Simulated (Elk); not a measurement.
Planning a run of Elk 11.2.3 (patched build) on Ag3SI (Pm-3m). The input:

```
tasks
  320

xctype
  22

rgkmax
  8.5

gmaxvr
  18.0

lmaxapw
  10

lmaxo
  8

nxlo
  2

lorbcnd
  .true.

autolinengy
  .true.

tshift
  .false.

ngridk
  4 4 4

vkloff
  0.05 0.15 0.25

nempty
  10

swidth
  0.00551

scissor
  0.04632

gmaxrf
  1.5

wplot
  223 100 0
  0.0 0.4099

optcomp
  1 1
  2 2
  3 3

fxctype
  210

sppath
  './'

avec
  9.2407607494 0.0000000000 0.0000000000
  0.0000000000 9.2407607494 0.0000000000
  0.0000000000 0.0000000000 9.2407607494

atoms
  3
  'Ag.in'
  3
  0.5000000000 0.5000000000 0.0000000000
  0.0000000000 0.5000000000 0.5000000000
  0.5000000000 0.0000000000 0.5000000000
  'S.in'
  1
  0.5000000000 0.5000000000 0.5000000000
  'I.in'
  1
  0.0000000000 0.0000000000 0.0000000000
```

```sh
OMP_NUM_THREADS=8 elk > log
```

Q: How long will it take on 8 threads of Arm Neoverse V1, shared host, and how much memory?

It took 58 s; on shared hardware allow 29 s to 1.9 min. Peak host memory was 0.61 GiB.

[Paths, hosts, dates, memory and timing lines, banners, echoed tables and standing remarks are left out of the program output.]

[Logs are printed without paths, hosts, clocks, repeated set-up lines and the standing remarks that a program may print on its own settings, such as how far it seeks lower states.]

[Runs of the session that timed out or met a known fault of the program may be left out.]

[Hosts, paths, dates, database ids (printed as entryN), source tags and the programs' standing remarks are cut or masked in the printed files.]
